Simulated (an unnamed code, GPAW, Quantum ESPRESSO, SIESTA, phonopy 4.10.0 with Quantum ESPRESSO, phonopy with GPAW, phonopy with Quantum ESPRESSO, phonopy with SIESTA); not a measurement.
# BaTiO3 (P4mm): modes at Γ in several programs

Is this structure of BaTiO3 (P4mm) stable at the zone centre, and do the programs agree?

Calculated with Quantum ESPRESSO 7.5; DFT LDA, scalar-relativistic, plane waves, JTH PAW pseudopotentials (first level).

The database entry behind the starting cell differs from later determinations by our own check (c/a about 0.6 % short), so it need not match the best structure at ambient conditions.

### 1. The starting structure

It takes space group P4mm (No. 99, tetragonal). Conventional cell: a = 4.000 Å, b = 4.000 Å, c = 4.018 Å, α = 90.00°, β = 90.00°, γ = 90.00°. Nearest to Ba lie 12 O at 2.79 to 2.88 Å. Nearest to Ti lie 6 O at 1.89 to 2.13 Å. Nearest to O lie 2 Ti at 1.89 to 2.13 Å and 4 Ba at 2.83 Å. O has 2 Ti at 2.00 Å and 4 Ba at 2.79 to 2.88 Å nearest. Farther neighbours and most contacts between anions are not listed.

### 2. A probe with smearing

A cheap run with smearing and empty bands tells whether the crystal has a gap, which sets the smearing width and the k meshes later on.

This step: DFT LDA, scalar-relativistic, plane waves, PAW; PAW set soft_1 (unnamed code).

File input.yaml:

```yaml
crystal:
  lattice:
    - [3.9998, 0.0, 0.0]
    - [0.0, 3.9998, 0.0]
    - [0.0, 0.0, 4.018]
  atoms:
    - { symbol: Ba, position: [0.0, 0.0, 0.0] }
    - { symbol: Ti, position: [0.5, 0.5, 0.49] }
    - { symbol: O, position: [0.5, 0.5, 0.019] }
    - { symbol: O, position: [0.5, 0.0, 0.517] }
    - { symbol: O, position: [0.0, 0.5, 0.517] }
kpoints:
  mp_grid: { grid: [4, 4, 4] }
hamiltonian:
  xc: lda
  pseudopotentials: { kind: paw, paw: { folder: soft_1 }, xc_functional: pbe }
scf:
  occupations: { method: gaussian, width: 0.1 }
output:
  forces: true
  stress: true
  eigenvalues: true
```

Started as:

```
> dft run input.yaml --threads 4 --pin off --max-ram 9216MiB --backend cpu --events-out ev --progress --plain --runs-dir out
```

Numbers of over 12 decimals in the logs are rounded to 6 here.

The log of the run:

```text
Engine: dft, x86_64-unknown-linux-gnu
Pseudopotentials: kind: paw
Pseudopotential: Ba, paw, valence charge 10, recommended cutoff 420 eV (normal), soft_1/Ba.paw
Pseudopotential: Ti, paw, valence charge 12, recommended cutoff 420 eV (normal), soft_1/Ti.paw
Pseudopotential: O, paw, valence charge 6, recommended cutoff 420 eV (normal), soft_1/O.paw
Functional definition: SPW92
  exchange = slater_x
  correlation = pw_c
Crystal: 5 atoms, lattice volume = 64.282 Å³
Basis set: ecut = 420 eV, 1237 PW (Γ)
Bands: 25, of which v1, the nominal top of the filled ones, is band 20 counted from 1 (19 counted from 0)
Symmetry: 8 space group operations
Space group: P4mm (ITA 99), of the structure as read, at distance tolerance 4.0e-5 Å
k-points: 18 of 64 (time reversal used)
Non-local potential: Ba, projectors of the file, l = 0: 3, l = 1: 2, l = 2: 2, l = 3: 2
[...]
--- Forces (eV/Å), atoms counted from 1 ---
  atom   1  Ba    -0.00000000     0.00000000    -0.00173312
  atom   2  Ti    -0.00000000     0.00000000    -0.29574275
  atom   3  O      0.00000000     0.00000000     0.45483772
  atom   4  O     -0.00000000    -0.00000000    -0.07865761
  atom   5  O     -0.00000000    -0.00000000    -0.07865761
  max |Σ_I F_I| component: 4.66e-5 eV/Å
--- Stress (GPa, compression-positive) ---
       -8.826067       0.000000      -0.000000
        0.000000      -8.826067       0.000000
       -0.000000       0.000000      -7.870433
  P = ⅓ Tr σ = -8.5075 GPa (-85.075 kbar)
--- Band table (eV; the first three rows and the last of 18) ---
  k-point 0: bands = [... 16 lower, 8.7195, 9.6348, 9.6407, 9.6407, 11.6327, 11.8526, 11.8526, 13.9461, ... 1 higher]
  k-point 1: bands = [... 16 lower, 8.3001, 8.6358, 9.4129, 9.4129, 11.6967, 12.7069, 12.7069, 13.9450, ... 1 higher]
  k-point 2: bands = [... 16 lower, 7.9488, 7.9531, 9.2211, 9.2211, 11.7635, 13.4443, 13.4443, 13.9461, ... 1 higher]
  k-point 17: bands = [... 16 lower, 7.5223, 9.8066, 9.8066, 9.8881, 14.0678, 14.0687, 14.0687, 16.4760, ... 1 higher]
[key lines of the parts left out:]
SCF converged after 7 iterations
Free energy (F): -9904.540532 eV
Fermi energy:    10.760440 eV
```

It took 1.5 s on 4 threads of Intel Xeon at 2.70GHz, shared host; peak memory 0.39 GiB.

Worked out from the results:

```yaml
pressure: -8.508 GPa
gap_on_the_k_mesh: 1.745 eV
volume_per_atom: 12.86 Å³
```

A gap of 1.7 eV opens on this mesh, so the crystal is taken as an insulator; the start stands at -8.5 GPa.

### 3. Relaxing the cell, Quantum ESPRESSO LDA

A level has its own equilibrium cell, which is sought here; levels that aren't relaxed below take the first one's cell. Plane waves with JTH PAW potentials: the basis doesn't move with the atoms and converges with the cutoff.

This step: DFT LDA, scalar-relativistic, plane waves, JTH PAW pseudopotentials (Quantum ESPRESSO 7.5).

File relax.py:

```python
import os
import numpy as np
from ase.io import read, write
from ase.calculators.espresso import Espresso, EspressoProfile
from ase.constraints import FixSymmetry
from ase.optimize import BFGS
from ase.filters import FrechetCellFilter

def calculator(label):
    return Espresso(profile=EspressoProfile(command='mpirun -n 4 pw.x -nk 4', pseudo_dir=os.path.abspath('pseudo')), directory=label,
                    pseudopotentials={'Ba': 'Ba.upf', 'Ti': 'Ti.upf', 'O': 'O.upf'}, kpts=(6, 6, 6),
                    input_data=dict(ecutwfc=68.0, ecutrho=340.0, occupations='smearing', smearing='gaussian', degauss=0.002, conv_thr=1e-10,
                                    mixing_beta=0.7, electron_maxstep=200, tprnfor=True, tstress=True, disk_io='none'))

atoms = read('POSCAR')
atoms.set_constraint(FixSymmetry(atoms, symprec=1e-3))
atoms.calc = calculator('relax')
opt = BFGS(FrechetCellFilter(atoms), trajectory='relax.traj')
if not opt.run(fmax=0.002, steps=80):
    raise RuntimeError('relaxation not converged')
print('cell', atoms.cell.cellpar().round(4), 'volume per atom', round(atoms.get_volume() / len(atoms), 4))
```

File POSCAR:

```
Ba Ti O 
 1.0000000000000000
     3.9998000000000000    0.0000000000000000    0.0000000000000000
     0.0000000000000000    3.9998000000000000    0.0000000000000000
     0.0000000000000000    0.0000000000000000    4.0179999999999998
 Ba  Ti  O  
   1   1   3
Direct
  0.0000000000000000  0.0000000000000000  0.0000000000000000
  0.5000000000000000  0.5000000000000000  0.4900000000000000
  0.5000000000000000  0.5000000000000000  0.0190000000000000
  0.5000000000000000  0.0000000000000000  0.5170000000000000
  0.0000000000000000  0.5000000000000000  0.5170000000000000
```

Started as:

```
> python relax.py
```

The log of the run:

```text
[banners, grids, parts of the stress and lines that vanish by symmetry left out]
[clock times left out]
Step          Energy          fmax
BFGS:    0    -9885.094247        0.616305
BFGS:    1    -9885.110937        0.544272
BFGS:    2    -9885.150032        0.380757
BFGS:    3    -9885.153207        0.211519
[...]
BFGS:   16    -9885.157702        0.003810
BFGS:   17    -9885.157697        0.000720
cell [ 3.9353  3.9353  3.9898 90.     90.     90.    ] volume per atom 12.3576
```

Relaxation path:

```
step  energy less that of the first step (eV)  largest force (eV/Å)  volume (Å³)
   1                                   0.0000                0.4090        64.28
   2                                  -0.0167                0.3199        63.96
   3                                  -0.0558                0.3848        62.04
   4                                  -0.0590                0.2135        62.21
   5                                  -0.0614                0.0965        62.14
   6                                  -0.0631                0.0252        61.85
   7                                  -0.0632                0.0238        61.75
   8                                  -0.0632                0.0198        61.72
   9                                  -0.0632                0.0118        61.71
  10                                  -0.0633                0.0068        61.71
  11                                  -0.0633                0.0068        61.73
  12                                  -0.0633                0.0086        61.75
  13                                  -0.0634                0.0082        61.76
  14                                  -0.0634                0.0096        61.77
  15                                  -0.0634                0.0126        61.79
  16                                  -0.0634                0.0102        61.80
  17                                  -0.0635                0.0038        61.79
  18                                  -0.0634                0.0007        61.79
```

```
conventional cell, symmetrised  before  after  change
                         a (Å)   4.000  3.935  -1.6 %
                         b (Å)   4.000  3.935  -1.6 %
                         c (Å)   4.018  3.990  -0.7 %
              volume (Å³/atom)   12.86  12.36  -3.9 %
```

The atoms that moved most (Å, as changes of fractional coordinates times the final cell):

```
atom     dx     dy      dz  length
  O3  0.000  0.000   0.017   0.017
 Ti2  0.000  0.000  -0.009   0.009
  O4  0.000  0.000  -0.007   0.007
  O5  0.000  0.000  -0.007   0.007
```

Final coordinates:

```
Ba Ti O
1.0
     3.93529    0.00000    0.00000
     0.00000    3.93529    0.00000
     0.00000    0.00000    3.98979
Ba Ti O
1 1 3
Direct
  0.00000 0.00000 0.00119
  0.50000 0.50000 0.48787
  0.50000 0.50000 0.02325
  0.50000 0.00000 0.51535
  0.00000 0.50000 0.51535
```

Worked out from the results:

- volume per atom: 12.36 Å³

The cutoff is raised for this step, since the stress converges more slowly than the forces and a low one would shrink the cell.

### 4. Forces on displaced atoms, Quantum ESPRESSO LDA (own cell)

At the zone centre all cells move alike, so single atoms of the unit cell are moved, by 0.02 Å along the few directions that symmetry leaves unlike.

File forces.py:

```python
import os
import numpy as np
from ase.io import read, write
from ase.calculators.espresso import Espresso, EspressoProfile
from glob import glob

def calculator(label):
    return Espresso(profile=EspressoProfile(command='mpirun -n 4 pw.x -nk 4', pseudo_dir=os.path.abspath('pseudo')), directory=label,
                    pseudopotentials={'Ba': 'Ba.upf', 'Ti': 'Ti.upf', 'O': 'O.upf'}, kpts=(6, 6, 6),
                    input_data=dict(ecutwfc=50.0, ecutrho=250.0, occupations='smearing', smearing='gaussian', degauss=0.002, conv_thr=1e-10,
                                    mixing_beta=0.7, electron_maxstep=200, tprnfor=True, tstress=False, disk_io='none'))

forces = []
for name in sorted(glob('POSCAR-*')):
    atoms = read(name, format='vasp')
    atoms.calc = calculator(name.replace('POSCAR', 'disp'))
    forces.append(atoms.get_forces())
    print(name, 'energy', round(atoms.get_potential_energy(), 6), 'eV  largest force', round(float(abs(forces[-1]).max()), 5), 'eV/A', flush=True)
np.save('forces.npy', np.array(forces))
```

File POSCAR:

```
Ba Ti O 
 1.0000000000000000
     3.9352866000000000    0.0000000000000000    0.0000000000000000
     0.0000000000000000    3.9352866000000000    0.0000000000000000
     0.0000000000000000    0.0000000000000000    3.9897903000000001
 Ba  Ti  O  
   1   1   3
Direct
  0.0000000000000000  0.0000000000000000  0.0011882000000000
  0.5000000000000000  0.5000000000000000  0.4878666999999999
  0.5000000000000000  0.5000000000000000  0.0232506000000000
  0.5000000000000000  0.0000000000000000  0.5153473000000000
  0.0000000000000000  0.5000000000000000  0.5153473000000000
```

File displace.py:

```python
import phonopy
from phonopy.interface.calculator import read_crystal_structure, write_supercells_with_displacements

cell, info = read_crystal_structure('POSCAR', interface_mode='vasp')
ph = phonopy.Phonopy(cell, supercell_matrix=[1, 1, 1], primitive_matrix='P')
ph.generate_displacements(distance=0.02)
write_supercells_with_displacements('vasp', ph.supercell, ph.supercells_with_displacements)
ph.save('phonopy_disp.yaml')
print(len(ph.supercells_with_displacements), 'displaced supercells of', len(ph.supercell), 'atoms')
```

Started as:

```
> python displace.py
> python forces.py
```

The log of the run:

```text
[banners, grids, parts of the stress and lines that vanish by symmetry left out]
POSCAR-001 energy -9885.080599 eV  largest force 0.09893 eV/A
POSCAR-002 energy -9885.080591 eV  largest force 0.0994 eV/A
[...]
POSCAR-007 energy -9885.080736 eV  largest force 0.08372 eV/A
POSCAR-008 energy -9885.080749 eV  largest force 0.08469 eV/A
```

The largest force components lie between 0.084 and 0.17 eV/Å. The forces are taken at 50 Ry, well under the cutoff of the relaxation, so they carry a larger basis error.

### 5. From forces to phonons, Quantum ESPRESSO LDA (own cell)

Forces over shifts give the constants, symmetry fills in the rest, and the drift of the forces is removed so that the acoustic modes vanish at Γ.

File phonons.py:

```python
import numpy as np
import phonopy

ph = phonopy.load('phonopy_disp.yaml', produce_fc=False, is_nac=False)
f = np.load('forces.npy')
ph.forces = f - f.mean(axis=1, keepdims=True)
ph.produce_force_constants()
ph.symmetrize_force_constants()
ph.run_qpoints([[0, 0, 0]])
print('THz', np.round(ph.qpoints.frequencies[0], 3))
ph.set_irreps([0, 0, 0], degeneracy_tolerance=0.05)
ph.show_irreps()
```

Started as:

```
> python phonons.py
```

The log of the run:

```text
THz [-3.051 -3.051 -0.    -0.     0.     5.406  5.526  5.526  8.336  8.837
  8.837  8.856 14.344 14.344 15.281]

-------------------------------
  Irreducible representations
-------------------------------
q-point: [0. 0. 0.]
Point group: 4mm
Point group at q-point: 4mm

Original rotation matrices:

     1         2         3         4         5         6
 --------  --------  --------  --------  --------  --------
  1  0  0   0 -1  0  -1  0  0   0  1  0  -1  0  0   0  1  0
  0  1  0   1  0  0   0 -1  0  -1  0  0   0  1  0   1  0  0
  0  0  1   0  0  1   0  0  1   0  0  1   0  0  1   0  0  1

     7         8
 --------  --------
  1  0  0   0 -1  0
  0 -1  0  -1  0  0
  0  0  1   0  0  1

Transformation matrix:

 1.000  0.000  0.000
 0.000  1.000  0.000
 0.000  0.000  1.000

Rotation matrices after transformation matrix:

     E        C4        C2        C4        sgv       sgd
 --------  --------  --------  --------  --------  --------
  1  0  0   0 -1  0  -1  0  0   0  1  0  -1  0  0   0  1  0
  0  1  0   1  0  0   0 -1  0  -1  0  0   0  1  0   1  0  0
  0  0  1   0  0  1   0  0  1   0  0  1   0  0  1   0  0  1

    sgv       sgd
 --------  --------
  1  0  0   0 -1  0
  0 -1  0  -1  0  0
  0  0  1   0  0  1

Character table:

  1 (  -3.051): E
    ( 2,   0.0) ( 0,   0.0) ( 2, 180.0) ( 0,   0.0) ( 0,   0.0) ( 0,   0.0)
    ( 0,   0.0) ( 0,   0.0)

  3 (  -0.000): Not found. Try adjusting tolerance value in IRREPS.
    ( 3,   0.0) ( 1,   0.0) ( 1, 180.0) ( 1,   0.0) ( 1,   0.0) ( 1,   0.0)
    ( 1,   0.0) ( 1,   0.0)

  6 (   5.406): A1
    ( 1,   0.0) ( 1,   0.0) ( 1,   0.0) ( 1,   0.0) ( 1,   0.0) ( 1,   0.0)
    ( 1,   0.0) ( 1,   0.0)

  7 (   5.526): E
    ( 2,   0.0) ( 0,   0.0) ( 2, 180.0) ( 0,   0.0) ( 0,   0.0) ( 0,   0.0)
    ( 0,   0.0) ( 0,   0.0)

  9 (   8.336): A1
    ( 1,   0.0) ( 1,   0.0) ( 1,   0.0) ( 1,   0.0) ( 1,   0.0) ( 1,   0.0)
    ( 1,   0.0) ( 1,   0.0)

 10 (   8.837): Not found. Try adjusting tolerance value in IRREPS.
    ( 3,   0.0) ( 1, 180.0) ( 1, 180.0) ( 1, 180.0) ( 1,   0.0) ( 1, 180.0)
    ( 1,   0.0) ( 1, 180.0)

 13 (  14.344): E
    ( 2,   0.0) ( 0,   0.0) ( 2, 180.0) ( 0,   0.0) ( 0,   0.0) ( 0,   0.0)
    ( 0,   0.0) ( 0,   0.0)

 15 (  15.281): A1
    ( 1,   0.0) ( 1,   0.0) ( 1,   0.0) ( 1,   0.0) ( 1,   0.0) ( 1,   0.0)
    ( 1,   0.0) ( 1,   0.0)
```

Worked out from the results:

| Quantity | Value |
| --- | --- |
| highest optical zone-centre mode (no LO-TO term) | 509.7 cm⁻¹ |
| lowest optical zone-centre mode | -101.8 cm⁻¹ |

No LO-TO term; unit eigenvectors of the mass-weighted matrix. Modes at Γ, with each element's share of the kinetic energy (negative means imaginary):

```
mode  frequency (cm⁻¹)  Ba %  Ti %  O %
   1            -101.8     0    47   53
   2            -101.8     0    47   53
   3               0.0    59    21   21
   4               0.0    59    21   21
   5               0.0    59    21   21
   6             180.3    41    22   38
   7             184.3    41    31   28
   8             184.3    41    31   28
   9             278.1     0    58   42
  10             294.8     0     0  100
  11             294.8     0     0  100
  12             295.4     0     0  100
  13             478.5     0     2   98
  14             478.5     0     2   98
  15             509.7     0     0  100
```

Displacements in mode 2 (-101.8 cm⁻¹), the largest set to 1:
```
Ba1  0.01  0.00  0.00
Ti2  0.72 -0.06  0.00
O3  -0.55  0.04  0.00
O4  -0.68  0.08  0.00
O5  -1.00  0.05  0.00
```

Displacements in mode 8 (184.3 cm⁻¹), the largest set to 1:
```
Ba1  0.67  0.02  0.00
Ti2 -0.99 -0.03  0.00
O3  -0.90 -0.03  0.00
O4  -1.00 -0.03  0.00
O5  -0.90 -0.03  0.00
```

The lowest optical mode at Γ is imaginary, 102i cm⁻¹.

### 6. Relaxing the cell, GPAW LDA

A level has its own equilibrium cell, which is sought here; levels that aren't relaxed below take the first one's cell. Plane waves don't move with the atoms and converge with the cutoff; the PAW setups add fixed atomic parts.

This step: DFT LDA, scalar-relativistic, plane waves, GPAW PAW setups (GPAW 26.7.0).

File relax.py:

```python
import os
import numpy as np
from ase.io import read, write
from gpaw import GPAW, PW, FermiDirac
from ase.constraints import FixSymmetry
from ase.optimize import BFGS
from ase.filters import FrechetCellFilter

def calculator(label):
    return GPAW(mode=PW(850), xc='LDA', kpts={'size': (6, 6, 6), 'gamma': True}, occupations=FermiDirac(0.01),
                convergence={'forces': 1e-4, 'density': 1e-7}, maxiter=200, txt=label + '.txt')

atoms = read('POSCAR')
atoms.set_constraint(FixSymmetry(atoms, symprec=1e-3))
atoms.calc = calculator('relax')
opt = BFGS(FrechetCellFilter(atoms), trajectory='relax.traj')
if not opt.run(fmax=0.002, steps=80):
    raise RuntimeError('relaxation not converged')
print('cell', atoms.cell.cellpar().round(4), 'volume per atom', round(atoms.get_volume() / len(atoms), 4))
```

POSCAR is that of step 4.

Started as:

```
> mpirun -n 4 gpaw python relax.py
```

The log of the run:

```text
[clock times left out]
Step          Energy          fmax
BFGS:    0      -43.855091        0.028952
BFGS:    1      -43.855145        0.025165
BFGS:    2      -43.855261        0.010048
BFGS:    3      -43.855270        0.009315
BFGS:    4      -43.855296        0.003691
BFGS:    5      -43.855296        0.002770
BFGS:    6      -43.855296        0.001843
cell [ 3.9381  3.9381  3.9909 90.     90.     90.    ] volume per atom 12.3786
cell [ 3.9381  3.9381  3.9909 90.     90.     90.    ] volume per atom 12.3786
cell [ 3.9381  3.9381  3.9909 90.     90.     90.    ] volume per atom 12.3786
cell [ 3.9381  3.9381  3.9909 90.     90.     90.    ] volume per atom 12.3786
```

Little changed from the start: no atom moved by 0.005 Å and no cell edge by 0.1 %.

Worked out from the results:

```yaml
volume_per_atom: 12.38 Å³
```

Its volume is 0.2 % above that of the first level. The cutoff is raised for this step, since the stress converges more slowly than the forces and a low one would shrink the cell.

### 7. Displaced cells, GPAW LDA (own cell)

File forces.py:

```python
import os
import numpy as np
from ase.io import read, write
from gpaw import GPAW, PW, FermiDirac
from glob import glob
from ase.parallel import parprint, world

def calculator(label):
    return GPAW(mode=PW(650), xc='LDA', kpts={'size': (6, 6, 6), 'gamma': True}, occupations=FermiDirac(0.01),
                convergence={'forces': 1e-4, 'density': 1e-7}, maxiter=200, txt=label + '.txt')

forces = []
for name in sorted(glob('POSCAR-*')):
    atoms = read(name, format='vasp')
    atoms.calc = calculator(name.replace('POSCAR', 'disp'))
    forces.append(atoms.get_forces())
    parprint(name, 'energy', round(atoms.get_potential_energy(), 6), 'eV  largest force', round(float(abs(forces[-1]).max()), 5), 'eV/A', flush=True)
if world.rank == 0:
    np.save('forces.npy', np.array(forces))
```

File POSCAR:

```
Ba Ti O 
 1.0000000000000000
     3.9380983999999999    0.0000000000000000    0.0000000000000000
     0.0000000000000000    3.9380983999999999    0.0000000000000000
     0.0000000000000000    0.0000000000000000    3.9908844999999999
 Ba  Ti  O  
   1   1   3
Direct
  0.0000000000000000  0.0000000000000000  0.0011096000000000
  0.5000000000000000  0.5000000000000000  0.4879961000000000
  0.5000000000000000  0.5000000000000000  0.0230453000000000
  0.5000000000000000  0.0000000000000000  0.5154143000000000
  0.0000000000000000  0.5000000000000000  0.5154143000000000
```

displace.py is that of step 4.

Started as:

```
> python displace.py
> mpirun -n 4 gpaw python forces.py
```

The log of the run:

```text
POSCAR-001 energy -43.72402 eV  largest force 0.09716 eV/A
POSCAR-002 energy -43.724007 eV  largest force 0.0976 eV/A
POSCAR-003 energy -43.72441 eV  largest force 0.11127 eV/A
[...]
POSCAR-007 energy -43.724155 eV  largest force 0.085 eV/A
POSCAR-008 energy -43.724121 eV  largest force 0.08592 eV/A
```

Worked out from the results:

```
net force left over, by displaced cell : 4.90e-4, 4.90e-4, 5.00e-4, 4.90e-4, 3.70e-4, 6.60e-4, 3.20e-4, 6.00e-4 eV/Å
```

The largest force components lie between 0.085 and 0.17 eV/Å. The forces are taken at 650 eV, well under the cutoff of the relaxation, so they carry a larger basis error.

(Continued in part 2 of 2.)

[Host names and launcher messages were left out of these logs when they were recorded.]

[Logs are printed without paths, hosts, clocks, repeated set-up lines and the standing remarks that a program may print on its own settings, such as how far it seeks lower states.]

[Hosts, paths, dates, database ids (printed as entryN), source tags and the programs' standing remarks are cut or masked in the printed files.]
